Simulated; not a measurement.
# The (110) face of bcc Ba (4-atom slab): surface electronic structure, part 2 of 2

How far below the vacuum do the levels of the (110) face of bcc Ba (4-atom slab) lie, and where along the normal do they sit? Spin–orbit coupling is left out of the bands unless a step names it.

DFT, PBEsol, plane-wave PAW, default files, scalar-relativistic.

So far, work function, upper face (eV): step 2 (relaxation) 2.43.

## (3) Bands by layer (continued)

Share of each shell in the spectrum's area (%), by photon energy:

```
 shell  21.2 eV  40.8 eV  60 eV  1486.7 eV  5950 eV
 Ba 5s      0.0      2.1   19.7       25.9     34.2
 Ba 6s      2.3      1.0    2.8        1.7      2.2
 Ba 5p      0.0     90.1   70.8       70.2     63.0
Ba 5d*     97.5      6.9    6.6        2.2      0.6
```

Cross sections used, in Mb an electron:

```csv
shell,21.2 eV,40.8 eV,60 eV,1486.7 eV,5950 eV
Ba 5s,-,0.039,0.072,0.0014,1.1e-4
Ba 6s,0.019,0.019,0.014,1.3e-4,9.7e-6
Ba 5p,-,0.44,0.13,0.0014,7.3e-5
Ba 5d*,2.4,0.35,0.075,4.6e-4,8.2e-6
```

Regions along c: top from 16.8 to 22.4 Å, middle from 11.6 to 15.0 Å. The middle region lies between layers and holds no atom.

States with weight above 0.08 nearest the zero at (½,0) of the zone, within the window kept, -2.6 to 2.2 eV (levels that the program groups as degenerate share a row):

```csv
E (eV),"weight, total","weight, top","weight, middle"
-0.78,1.00,0.20,0.29
-0.53,1.00,0.38,0.12
-0.43,1.00,0.17,0.36
-0.40,1.00,0.13,0.29
-0.33,1.00,0.30,0.16
-0.08,1.00,0.31,0.07
0.59,1.00,0.22,0.42
0.76,1.00,0.17,0.34
1.26,1.00,0.33,0.08
1.38,1.00,0.43,0.04
```

States with weight above 0.08 nearest the zero at Γ of the zone, within the window kept, -2.6 to 2.2 eV (levels that the program groups as degenerate share a row):

| E (eV) | weight, total | weight, top | weight, middle |
| --- | --- | --- | --- |
| -1.50 | 1.00 | 0.32 | 0.27 |
| -1.02 | 1.00 | 0.14 | 0.29 |
| 0.44 | 1.00 | 0.43 | 0.02 |
| 0.45 | 1.00 | 0.44 | 0.01 |
| 0.66 | 1.00 | 0.25 | 0.21 |
| 0.80 | 1.00 | 0.39 | 0.06 |
| 1.18 | 1.00 | 0.12 | 0.38 |
| 1.29 | 1.00 | 0.25 | 0.29 |
| 1.48 | 1.00 | 0.25 | 0.26 |
| 1.73 | 1.00 | 0.12 | 0.31 |

States with weight above 0.08 nearest the zero at (0,½) of the zone, within the window kept, -2.6 to 2.2 eV (levels that the program groups as degenerate share a row):

```
E (eV)  weight, total  weight, top  weight, middle
 -0.80           2.00         0.36            0.67
 -0.53           2.00         0.67            0.20
  0.48           2.00         0.74            0.37
  0.69           2.00         0.38            0.52
  0.87           2.00         0.39            0.53
  1.11           2.00         0.61            0.46
  2.09           2.00         0.76            0.13
```

States with weight above 0.08 nearest the zero at (½,½) of the zone, within the window kept, -2.6 to 2.2 eV (levels that the program groups as degenerate share a row):

| E (eV) | weight, total | weight, top | weight, middle |
| --- | --- | --- | --- |
| -0.80 | 2.00 | 0.36 | 0.67 |
| -0.53 | 2.00 | 0.67 | 0.20 |
| 0.48 | 2.00 | 0.74 | 0.37 |
| 0.69 | 2.00 | 0.38 | 0.52 |
| 0.87 | 2.00 | 0.39 | 0.53 |
| 1.11 | 2.00 | 0.61 | 0.46 |
| 2.09 | 2.00 | 0.76 | 0.13 |

The largest force component on a free atom is 0.014 eV/Å, so the atoms are at rest for these settings too. At the Fermi level the DOS is 5.25 states/eV a cell.

## (4) Other settings: scf.n_extra_bands = 8

This step: DFT, PBEsol, plane-wave PAW, default files, scalar-relativistic; changed: scf.n_extra_bands = 8.

Some settings are changed to see whether the read-outs move.

Contents of input.yaml:

```yaml
crystal:
  lattice:
    - [4.3413853492, 0.0, 0.0]
    - [-5.7885137989, 4.0930973602, 0.0]
    - [0.0, 0.0, 26.6341788823]
  atoms:
    - { symbol: Ba, position: [0.0, 0.0, 0.6921679669] }
    - { symbol: Ba, position: [0.0, 0.5, 0.566544689] }
    - { symbol: Ba, position: [0.0, 0.0, 0.433455311] }
    - { symbol: Ba, position: [0.0, 0.5, 0.3078320331] }
kpoints:
  mp_grid: { grid: [14, 14, 1] }
scf:
  occupations: { method: fermi_dirac, width: 0.05 }
  n_extra_bands: 8
hamiltonian:
  xc: pbesol
  pseudopotentials: { kind: paw }
output:
  forces: true
  write_potential: true
  volumetric_format: []
  dos:
    projected: true
    de: 0.05
    e_range: [-30, 12]
    method: { smearing: { sigma: 0.15, scheme: gaussian } }
```

Command:

```console
> dft run input.yaml --threads 4 --pin off --max-ram 10240MiB --backend cpu --events-out ev --progress --plain --runs-dir out
```

Run time: 11 s. Hardware: 4 threads of Intel Xeon Platinum 8488C (Sapphire Rapids), shared host; peak memory 1.2 GiB.

The DOS has structure finer than the step of the table below, so its rows give means over 1 eV, whole bins alone (the curve runs from -30.0 to 0.525 eV). Peaks (eV: height): total -29.2: 13.6, -28.7: 13.4, -14.4: 30.0, -13.9: 29.6; Ba 6s -0.8: 4.08; Ba 6p -0.9: 0.0933; Ba 5p -14.4: 29.8, -13.9: 29.4.

* holds the states left over by the projection beside any projected weight of its own. Table of DOS by E, zero at the Fermi level; means over each step; values in states/eV/cell:

```csv
E (eV),total,Ba 5d*,Ba 6s,Ba 6p,Ba 5p,Ba 5s
-29,7.82,0,0.0961,0,6.4e-4,7.72
-28,0.174,0,0.00245,0,0,0.172
-27,0,0,0,0,0,0
-26,0,0,0,0,0,0
-25,0,0,0,0,0,0
-24,0,0,0,0,0,0
-23,0,0,0,0,0,0
-22,0,0,0,0,0,0
-21,0,0,0,0,0,0
-20,0,0,0,0,0,0
-19,0,0,0,0,0,0
-18,0,0,0,0,0,0
-17,0,0,0,0,0,0
-16,0,0,0,0,0,0
-15,1.56,0,0.0123,0,1.54,0
-14,22.3,0,0.136,0,22.2,0
-13,0.114,0,2.0e-4,0,0.114,0
-12,0,0,0,0,0,0
-11,0,0,0,0,0,0
-10,0,0,0,0,0,0
-9,0,0,0,0,0,0
-8,0,0,0,0,0,0
-7,0,0,0,0,0,0
-6,0,0,0,0,0,0
-5,0,0,0,0,0,0
-4,0,0,0,0,0,0
-3,0.0581,2.3e-4,0.0574,5.1e-4,0,0
-2,0.963,0.0155,0.923,0.0244,0,0
-1,3.59,0.617,2.90,0.0745,0,0
0,7.37,5.38,1.96,0.0288,0,0
```

The two runs compared:

```
                               quantity  this run  base run  difference
DOS at the Fermi level (states/eV/cell)    5.2532    5.2531      1.0e-4
```

The work function move by 0.00 eV at most against the base run, and the converged energy is the same to the last digits.

## (5) Summary of results

```
work function : 2.44 eV
```

What this shows: The Fermi level of the (110) face of bcc Ba (4-atom slab) lies 2.44 eV below the vacuum. At 21.2 eV the valence spectrum has its highest listed peak within 10.8 eV at 0.2 eV (Ba 5d*). At 1486.7 eV the valence spectrum has its highest listed peak within 13 eV at 0.3 eV (Ba 5d*), and the deeper Ba 5p line at 14.2 eV is higher still (without the spin–orbit splitting that a measurement shows). The shell named is the one with most of the intensity, cross sections included, not always the one with most states there. In the main run, from 1486.7 eV towards hard X-rays the Ba 5s share grows by 8 points, as its cross section falls more slowly with photon energy than those of the shells it gains on. Small or evenly spaced maxima in the DOS and spectra can be ripples of the k-mesh or the slab's few quantum-well levels. Spin–orbit coupling is left out, which matters for the heavy atoms here. The slab's own atoms span 10.2 Å, so bulk bands appear as a few quantum-well levels, and states of the two faces can mix.

[Logs are printed without paths, hosts, clocks, repeated set-up lines and the standing remarks that a program may print on its own settings, such as how far it seeks lower states.]

[Hosts, paths, dates, database ids (printed as entryN), source tags and the programs' standing remarks are cut or masked in the printed files.]

[Maps of the electrostatic potential energy from the program leave out the sawtooth potential of an applied field or a dipole correction, so their vacuum need not be flat; work functions include it.]
